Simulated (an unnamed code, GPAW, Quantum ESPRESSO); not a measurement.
# Monolayer T-SnS2: surface electronic structure, part 6 of 9

Aim: the bands that angle-resolved photoemission would see on monolayer T-SnS2, and the vacuum level. Spin–orbit coupling is left out of the bands unless a step names it.

unnamed code, Quantum ESPRESSO 7.5 and GPAW 26.7.0; DFT, LDA, plane-wave PAW, default files, scalar-relativistic (the session's first sound run).

So far. Step 4 (Bands by layer): The largest force component on a free atom is 0.087 eV/Å. The relaxation held a dispersion term that this run leaves out, so the two needn't agree; the term doesn't enter the levels.

## (9) Quantum ESPRESSO: bands

Level of this step: DFT, LDA, plane waves, ultrasoft GBRV pseudopotentials, scalar-relativistic (Quantum ESPRESSO).

The bands are solved at chosen points on the fixed potential, and their plane-wave coefficients give each state's share by layer.

bands.in reads:

```
&control
  calculation = 'bands'
  prefix = 'pes'
  outdir = './tmp'
  pseudo_dir = './pp'
  verbosity = 'high'
/
&system
  ibrav = 0
  nat = 3
  ntyp = 2
  ecutwfc = 40.0
  ecutrho = 200.0
  occupations = 'smearing'
  nbnd = 21
  smearing = 'fd'
  degauss = 0.00147
/
&electrons
  conv_thr = 3e-09
  mixing_beta = 0.3
  electron_maxstep = 120
  mixing_mode = 'local-TF'
  diago_full_acc = .true.
/
ATOMIC_SPECIES
S 32.0600 s_lda_v1.4.uspp.F.UPF
Sn 118.7100 sn_lda_v1.4.uspp.F.UPF
CELL_PARAMETERS angstrom
 3.675846880 0.000000000 0.000000000
 -1.837923440 3.183376779 0.000000000
 0.000000000 0.000000000 17.922064281
ATOMIC_POSITIONS crystal
S 0.666666667 0.333333333 0.580252638
Sn 0.333333333 0.666666667 0.500000000
S 0.000000000 0.000000000 0.419747362
K_POINTS crystal
48
 0.33333333 0.33333333 0.00000000 1
 0.31666667 0.31666667 0.00000000 1
 0.30000000 0.30000000 0.00000000 1
 0.28333333 0.28333333 0.00000000 1
 0.26666667 0.26666667 0.00000000 1
 0.25000000 0.25000000 0.00000000 1
 ! [... 40 more points ...]
 0.36666667 0.26666667 0.00000000 1
 0.35000000 0.30000000 0.00000000 1
```

On the command line:

```bash
> OMP_NUM_THREADS=1 mpirun -n 8 pw.x -nk 8 -in bands.in > bands.out
```

What it wrote:

```text
[banner, memory and clock lines left out]
Program PWSCF v.7.5 starts

          URL

     Atomic positions and unit cell read from directory:
     ./tmp/pes.save/

     Message from routine setup:
     using ibrav=0 with symmetry is DISCOURAGED, use correct ibrav instead

     G-vector sticks info

     bravais-lattice index     =            0
     lattice parameter (alat)  =       6.9463  a.u.
     unit-cell volume          =    1415.2400 (a.u.)^3
     number of atoms/cell      =            3
     number of atomic types    =            2
     number of electrons       =        26.00
     number of Kohn-Sham states=           21
     kinetic-energy cutoff     =      40.0000  Ry
     charge density cutoff     =     200.0000  Ry
     Exchange-correlation=  SLA  PZ   NOGX NOGC
                           (   1   1   0   0   0   0   0)

     celldm(1)=   6.946344  celldm(2)=   0.000000  celldm(3)=   0.000000
     celldm(4)=   0.000000  celldm(5)=   0.000000  celldm(6)=   0.000000

     crystal axes: (cart. coord. in units of alat)
               a(1) = (   1.000000   0.000000   0.000000 )
               a(2) = (  -0.500000   0.866025   0.000000 )
               a(3) = (   0.000000   0.000000   4.875629 )

     reciprocal axes: (cart. coord. in units 2 pi/alat)
               b(1) = (  1.000000  0.577350 -0.000000 )
               b(2) = (  0.000000  1.154701  0.000000 )
               b(3) = (  0.000000 -0.000000  0.205102 )

     PseudoPot. # 1 for S  read from file:
     ./pp/s_lda_v1.4.uspp.F.UPF
     Pseudo is Ultrasoft + core correction, Zval =  6.0
     Generated by new atomic code, or converted to UPF format
     Using radial grid of  907 points,  6 beta functions with:
                l(1) =   0
                l(2) =   0
                l(3) =   1
                l(4) =   1
                l(5) =   2
                l(6) =   2
     Q(r) pseudized with  8 coefficients,  rinner =    1.300   1.300   1.300
                                                       1.300   1.300

     PseudoPot. # 2 for Sn read from file:
     ./pp/sn_lda_v1.4.uspp.F.UPF
     Pseudo is Ultrasoft + core correction, Zval = 14.0
     Generated by new atomic code, or converted to UPF format
     Using radial grid of  891 points,  6 beta functions with:
                l(1) =   0
                l(2) =   0
                l(3) =   1
                l(4) =   1
                l(5) =   2
                l(6) =   2
     Q(r) pseudized with  8 coefficients,  rinner =    1.350   1.350   1.350
                                                       1.350   1.350

     atomic species   valence    mass     pseudopotential
     S                 6.00    32.06000     S ( 1.00)
     Sn               14.00   118.71000     Sn( 1.00)

     12 Sym. Ops., with inversion, found ( 6 have fractional translation)

                                    s                        frac. trans.

      isym =  1     identity

 cryst.   s( 1) = (     1          0          0      )
                  (     0          1          0      )
                  (     0          0          1      )

 cart.    s( 1) = (  1.0000000  0.0000000  0.0000000 )
                  (  0.0000000  1.0000000  0.0000000 )
                  (  0.0000000  0.0000000  1.0000000 )

      isym =  2     180 deg rotation - cart. axis [1,0,0]

 cryst.   s( 2) = (     1          0          0      )    f =(  0.3333333 )
                  (    -1         -1          0      )       ( -0.3333333 )
                  (     0          0         -1      )       (  0.0000000 )

 cart.    s( 2) = (  1.0000000  0.0000000  0.0000000 )    f =(  0.5000000 )
                  (  0.0000000 -1.0000000  0.0000000 )       ( -0.2886751 )
                  (  0.0000000  0.0000000 -1.0000000 )       (  0.0000000 )

      isym =  3     120 deg rotation - cryst. axis [0,0,1]

 cryst.   s( 3) = (     0          1          0      )
                  (    -1         -1          0      )
                  (     0          0          1      )

 cart.    s( 3) = ( -0.5000000 -0.8660254  0.0000000 )
                  (  0.8660254 -0.5000000  0.0000000 )
                  (  0.0000000  0.0000000  1.0000000 )

      isym =  4     120 deg rotation - cryst. axis [0,0,-1]

 cryst.   s( 4) = (    -1         -1          0      )
                  (     1          0          0      )
                  (     0          0          1      )

 cart.    s( 4) = ( -0.5000000  0.8660254  0.0000000 )
                  ( -0.8660254 -0.5000000  0.0000000 )
                  (  0.0000000  0.0000000  1.0000000 )

      isym =  5     180 deg rotation - cryst. axis [0,1,0]

 cryst.   s( 5) = (    -1         -1          0      )    f =(  0.3333333 )
                  (     0          1          0      )       ( -0.3333333 )
                  (     0          0         -1      )       (  0.0000000 )

 cart.    s( 5) = ( -0.5000000 -0.8660254  0.0000000 )    f =(  0.5000000 )
                  ( -0.8660254  0.5000000  0.0000000 )       ( -0.2886751 )
                  (  0.0000000  0.0000000 -1.0000000 )       (  0.0000000 )

      isym =  6     180 deg rotation - cryst. axis [1,1,0]

 cryst.   s( 6) = (     0          1          0      )    f =(  0.3333333 )
                  (     1          0          0      )       ( -0.3333333 )
                  (     0          0         -1      )       (  0.0000000 )

 cart.    s( 6) = ( -0.5000000  0.8660254  0.0000000 )    f =(  0.5000000 )
                  (  0.8660254  0.5000000  0.0000000 )       ( -0.2886751 )
                  (  0.0000000  0.0000000 -1.0000000 )       (  0.0000000 )

      isym =  7     inversion

 cryst.   s( 7) = (    -1          0          0      )    f =(  0.3333333 )
                  (     0         -1          0      )       ( -0.3333333 )
                  (     0          0         -1      )       (  0.0000000 )

 cart.    s( 7) = ( -1.0000000  0.0000000  0.0000000 )    f =(  0.5000000 )
                  (  0.0000000 -1.0000000  0.0000000 )       ( -0.2886751 )
                  (  0.0000000  0.0000000 -1.0000000 )       (  0.0000000 )

      isym =  8     inv. 180 deg rotation - cart. axis [1,0,0]

 cryst.   s( 8) = (    -1          0          0      )
                  (     1          1          0      )
                  (     0          0          1      )

 cart.    s( 8) = ( -1.0000000  0.0000000  0.0000000 )
                  (  0.0000000  1.0000000  0.0000000 )
                  (  0.0000000  0.0000000  1.0000000 )

      isym =  9     inv. 120 deg rotation - cryst. axis [0,0,1]

 cryst.   s( 9) = (     0         -1          0      )    f =(  0.3333333 )
                  (     1          1          0      )       ( -0.3333333 )
[...]
k(    6) = (   0.2500000   0.4330127   0.0000000), wk =   0.0416667
        k(    7) = (   0.2333333   0.4041452   0.0000000), wk =   0.0416667
        k(    8) = (   0.2166667   0.3752777   0.0000000), wk =   0.0416667
        k(    9) = (   0.2000000   0.3464102   0.0000000), wk =   0.0416667
        k(   10) = (   0.1833333   0.3175426   0.0000000), wk =   0.0416667
        k(   11) = (   0.1666667   0.2886751   0.0000000), wk =   0.0416667
        k(   12) = (   0.1500000   0.2598076   0.0000000), wk =   0.0416667
        k(   13) = (   0.1333333   0.2309401   0.0000000), wk =   0.0416667
        k(   14) = (   0.1166667   0.2020726   0.0000000), wk =   0.0416667
        k(   15) = (   0.1000000   0.1732051   0.0000000), wk =   0.0416667
        k(   16) = (   0.0833333   0.1443376   0.0000000), wk =   0.0416667
[...]
cryst. coord.
[...]
k(   41) = (   0.4666667   0.0666667   0.0000000), wk =   0.0416667
        k(   42) = (   0.4500000   0.1000000   0.0000000), wk =   0.0416667
        k(   43) = (   0.4333333   0.1333333   0.0000000), wk =   0.0416667
        k(   44) = (   0.4166667   0.1666667   0.0000000), wk =   0.0416667
        k(   45) = (   0.4000000   0.2000000   0.0000000), wk =   0.0416667
        k(   46) = (   0.3833333   0.2333333   0.0000000), wk =   0.0416667
        k(   47) = (   0.3666667   0.2666667   0.0000000), wk =   0.0416667
        k(   48) = (   0.3500000   0.3000000   0.0000000), wk =   0.0416667

     Dense  grid:    67689 G-vectors     FFT dimensions: (  36,  36, 160)

     Smooth grid:    48185 G-vectors     FFT dimensions: (  27,  27, 144)

     The potential is recalculated from file :
     ./tmp/pes.save/charge-density

     negative rho (up, down):  4.509E-05 0.000E+00
     Starting wfcs are   17 randomized atomic wfcs +    4 random wfcs

     Band Structure Calculation
     Davidson diagonalization with overlap

     Computing kpt #:     1  of     6 on this pool

     Computing kpt #:     2  of     6 on this pool

     Computing kpt #:     3  of     6 on this pool

     Computing kpt #:     4  of     6 on this pool

     Computing kpt #:     5  of     6 on this pool

     Computing kpt #:     6  of     6 on this pool

     ethr =  1.15E-11,  avg # of iterations = 75.8

     End of band structure calculation

          k = 0.3333 0.5774 0.0000 (  6057 PWs)   bands (ev):

   -23.4428 -23.4428 -23.3403 -23.3403 -23.3192 -13.8175 -13.8175  -9.9132
    -6.3814  -6.3814  -5.9485  -3.3111  -3.3111  -0.0071   3.5355   3.5355
     4.7667   5.5573   6.2331   6.2331   6.5830

          k = 0.3167 0.5485 0.0000 (  6043 PWs)   bands (ev):

   -23.4497 -23.4358 -23.3445 -23.3368 -23.3186 -13.9040 -13.7488  -9.8969
    -6.4500  -6.3506  -5.8715  -3.3892  -3.2359  -0.0107   3.4417   3.6167
     4.7220   5.4876   6.0803   6.3800   6.6085

          k = 0.3000 0.5196 0.0000 (  6047 PWs)   bands (ev):

   -23.4556 -23.4293 -23.3484 -23.3353 -23.3167 -14.0178 -13.6907  -9.8447
    -6.5560  -6.2895  -5.7095  -3.4744  -3.1601  -0.0160   3.3268   3.6972
     4.6146   5.3697   5.8803   6.4449   6.6681

          k = 0.2833 0.4907 0.0000 (  6073 PWs)   bands (ev):

   -23.4604 -23.4233 -23.3519 -23.3355 -23.3142 -14.1563 -13.6469  -9.7543
    -6.6410  -6.2054  -5.5164  -3.5604  -3.0893  -0.0180   3.2070   3.7658
     4.4758   5.2612   5.6421   6.3989   6.7256

          k = 0.2667 0.4619 0.0000 (  6067 PWs)   bands (ev):

   -23.4638 -23.4179 -23.3548 -23.3368 -23.3120 -14.3152 -13.6202  -9.6267
    -6.6862  -6.1057  -5.3085  -3.6395  -3.0285  -0.0145   3.0957   3.8113
     4.3249   5.1788   5.3863   6.2841   6.7248

          k = 0.2500 0.4330 0.0000 (  6071 PWs)   bands (ev):

   -23.4659 -23.4132 -23.3571 -23.3385 -23.3107 -14.4886 -13.6124  -9.4656
    -6.6843  -5.9980  -5.0925  -3.7028  -2.9818  -0.0056   3.0015   3.8223
     4.1725   5.1287   5.1331   6.1381   6.6130

          k = 0.2333 0.4041 0.0000 (  6073 PWs)   bands (ev):

   -23.4665 -23.4091 -23.3588 -23.3405 -23.3106 -14.6710 -13.6240  -9.2763
    -6.6325  -5.8891  -4.8730  -3.7416  -2.9523   0.0081   2.9275   3.7898
     4.0241   4.9003   5.1129   5.9786   6.4085

          k = 0.2167 0.3753 0.0000 (  6071 PWs)   bands (ev):

   -23.4657 -23.4058 -23.3599 -23.3425 -23.3119 -14.8569 -13.6541  -9.0656
    -6.5305  -5.7843  -4.6539  -3.7486  -2.9414   0.0262   2.8702   3.7095
     3.8832   4.7033   5.1300   5.8108   6.1634

          k = 0.2000 0.3464 0.0000 (  6053 PWs)   bands (ev):

[...]
3.7542   4.5543   5.1672   5.6475   5.9096

          k = 0.1833 0.3175 0.0000 (  6075 PWs)   bands (ev):

[...]
3.6458   4.4581   5.1689   5.5465   5.6624

          k = 0.1667 0.2887 0.0000 (  6057 PWs)   bands (ev):

[...]
3.5667   4.4072   5.0556   5.4331   5.5873

          k = 0.1500 0.2598 0.0000 (  6045 PWs)   bands (ev):

[...]
3.5132   4.3780   4.8790   5.2406   5.6949

          k = 0.1333 0.2309 0.0000 (  6041 PWs)   bands (ev):

[...]
3.4636   4.3295   4.6913   5.1225   5.6439

          k = 0.1167 0.2021 0.0000 (  6035 PWs)   bands (ev):

[...]
3.3851   4.2355   4.5089   5.1139   5.4784

          k = 0.1000 0.1732 0.0000 (  6033 PWs)   bands (ev):

[...]
3.2513   4.1270   4.3382   5.2033   5.3126

          k = 0.0833 0.1443 0.0000 (  6013 PWs)   bands (ev):

[...]
3.0691   4.0409   4.1828   5.1603   5.3569

[...]
k = 0.4667 0.3464 0.0000 (  6043 PWs)   bands (ev):

[...]
3.7803   3.8326   6.8055   6.9190   7.3090

          k = 0.4500 0.3753 0.0000 (  6059 PWs)   bands (ev):

[...]
3.7796   3.8193   6.8175   6.9011   7.4181

          k = 0.4333 0.4041 0.0000 (  6063 PWs)   bands (ev):

[...]
3.8777   3.9246   6.8237   6.8554   7.5090

          k = 0.4167 0.4330 0.0000 (  6067 PWs)   bands (ev):

[...]
3.9658   4.1405   6.7696   6.8141   7.3260

          k = 0.4000 0.4619 0.0000 (  6079 PWs)   bands (ev):

   -23.4729 -23.4119 -23.3624 -23.3220 -23.3158 -14.1233 -13.7067  -9.7676
    -6.7956  -6.0998  -5.2553  -3.4689  -3.1307  -0.2438   3.3465   3.4229
     4.1072   4.4178   6.6399   6.7797   7.0583

          k = 0.3833 0.4907 0.0000 (  6065 PWs)   bands (ev):

   -23.4655 -23.4195 -23.3568 -23.3265 -23.3169 -14.0493 -13.7076  -9.8172
    -6.6774  -6.2357  -5.4672  -3.4672  -3.1542  -0.1195   3.3989   3.5239
     4.3171   4.7495   6.4773   6.7080   6.7975

          k = 0.3667 0.5196 0.0000 (  6047 PWs)   bands (ev):

   -23.4578 -23.4274 -23.3510 -23.3311 -23.3179 -13.9715 -13.7229  -9.8641
    -6.5506  -6.3280  -5.6808  -3.4343  -3.1920  -0.0470   3.4156   3.5954
     4.5458   5.1105   6.3087   6.5309   6.6740

          k = 0.3500 0.5485 0.0000 (  6033 PWs)   bands (ev):

   -23.4502 -23.4353 -23.3453 -23.3358 -23.3188 -13.8930 -13.7580  -9.8994
    -6.4324  -6.3756  -5.8645  -3.3796  -3.2445  -0.0146   3.4647   3.5921
     4.7111   5.4304   6.1901   6.3654   6.6091

     XML data file, pseudopotentials, collected wavefunctions

```

Hardware: 8 MPI ranks of Intel Xeon at 2.60GHz (Ice Lake), shared host.

A(k,E), total over k along the path and E. Zero: valence-band maximum.

Ten even steps from '_' (0.01 eV⁻¹) to '@' (4.56 eV⁻¹), each cell a mean:
```
____________::--==----++****==--____......______..::________
________________..--..________::--::::..::::::--::__________
____________________::::__..--..____________________________
______________________..::..________________________________
----::----------::--::______::----::__________________..::--
______________________::--::..______::::__________..::..____
________________________________________::----::--::________
____________________________________________________________
____________________________________________________________
__..::::--::::::..--++******==------------------::......____
**++--....::--**%%##**@@@@@@%%**----------------==++++++++**
____..::::----::__::**..__..====**::________________________
________::::____::++________..::..==**==--::::::::..________
____..--..__..====______________::____..--====----::--::____
::--::::----==::__________________::..____________::::..--::
##++--::::--..______________________::::____________..--++##
..::--::..______________________________::--::....::----::..
__________________..::::::::::::____________........________
____________..::::..__________..::--..______________________
__________::::______________________::::____________________
______..::..____________________________::::________________
::::::..__________________________________..::::::------::::
```
Columns: k along the path (Å⁻¹) from 0 to 2.70; rows upwards: E (eV) from -7.15 to 5.38.

Peaks of A(k,E) at the labelled points: for each region the eleven nearest the zero at most, each over 6 % of that point's highest, and the highest may be left out; weight and spread sum the levels within three half widths or 0.3 eV, so near peaks share levels. Peaks of the spectral function, the first 40 of 57 rows:

| point | weight on | E (eV) | A (1/eV) | weight near the peak | rms spread of levels (eV) |
| --- | --- | --- | --- | --- | --- |
| K | total | -7.13 | 3.985 | 1 | 0 |
| K | total | -3.59 | 7.986 | 2 | 0 |
| K | total | -3.17 | 4.249 | 1 | 0 |
| K | total | -0.53 | 7.97 | 2 | 0 |
| K | total | 2.77 | 3.977 | 1 | 0 |
| K | top | -7.13 | 0.529 | 0.133 | 0 |
| K | top | -3.59 | 2.094 | 0.523 | 0 |
| K | top | -3.17 | 1.324 | 0.315 | 0 |
| K | top | -0.53 | 2.633 | 0.661 | 0 |
| K | top | 2.77 | 1.349 | 0.339 | 0 |
| K | middle | -7.13 | 1.572 | 0.395 | 0 |
| K | middle | -3.59 | 1.96 | 0.497 | 0 |
| K | middle | -3.17 | 0.322 | 0.064 | 0 |
| K | middle | -0.53 | 1.029 | 0.258 | 0 |
| K | middle | 2.77 | 0.801 | 0.201 | 0 |
| Γ | total | -4.77 | 3.961 | 1 | 0 |
| Γ | total | -0.55 | 9.079 | 3 | 0.073 |
| Γ | total | -0.13 | 8.268 | 2 | 0 |
| Γ | total | 2.29 | 3.96 | 1 | 0 |
| Γ | total | 3.61 | 3.972 | 1 | 0 |
| Γ | total | 5.29 | 7.918 | 2 | 0 |
| Γ | top | -4.77 | 1.241 | 0.313 | 0 |
| Γ | top | -0.55 | 3.054 | 0.997 | 0.072 |
| Γ | top | -0.13 | 3.04 | 0.739 | 0 |
| Γ | top | 2.29 | 0.944 | 0.238 | 0 |
| Γ | top | 3.61 | 1.031 | 0.26 | 0 |
| Γ | top | 5.29 | 1.62 | 0.409 | 0 |
| Γ | middle | -4.77 | 1.219 | 0.308 | 0 |
| Γ | middle | -0.69 | 0.995 | 0.483 | 0.075 |
| Γ | middle | -0.55 | 1.398 | 0.483 | 0.075 |
| Γ | middle | -0.13 | 0.884 | 0.209 | 0 |
| Γ | middle | 2.29 | 1.031 | 0.261 | 0 |
| Γ | middle | 3.61 | 0.902 | 0.226 | 0 |
| Γ | middle | 5.29 | 3.339 | 0.846 | 0 |
| M | total | -6.85 | 3.936 | 1 | 0 |
| M | total | -4.37 | 3.974 | 1 | 0 |
| M | total | -2.37 | 4.12 | 1 | 0 |
| M | total | -1.93 | 4.136 | 1 | 0 |
| M | total | -0.39 | 4.739 | 2 | 0.085 |
| M | total | -0.23 | 4.747 | 2 | 0.085 |

Levels are drawn here with a half width of 0.08 eV, so heights of A(k,E) don't compare between steps with other widths.

(Continued in part 7 of 9.)

[Logs are printed without paths, hosts, clocks, repeated set-up lines and the standing remarks that a program may print on its own settings, such as how far it seeks lower states.]

[Hosts, paths, dates, database ids (printed as entryN), source tags and the programs' standing remarks are cut or masked in the printed files.]

[Maps of the electrostatic potential energy from the unnamed code leave out the sawtooth potential of an applied field or a dipole correction, so their vacuum need not be flat; work functions include it.]
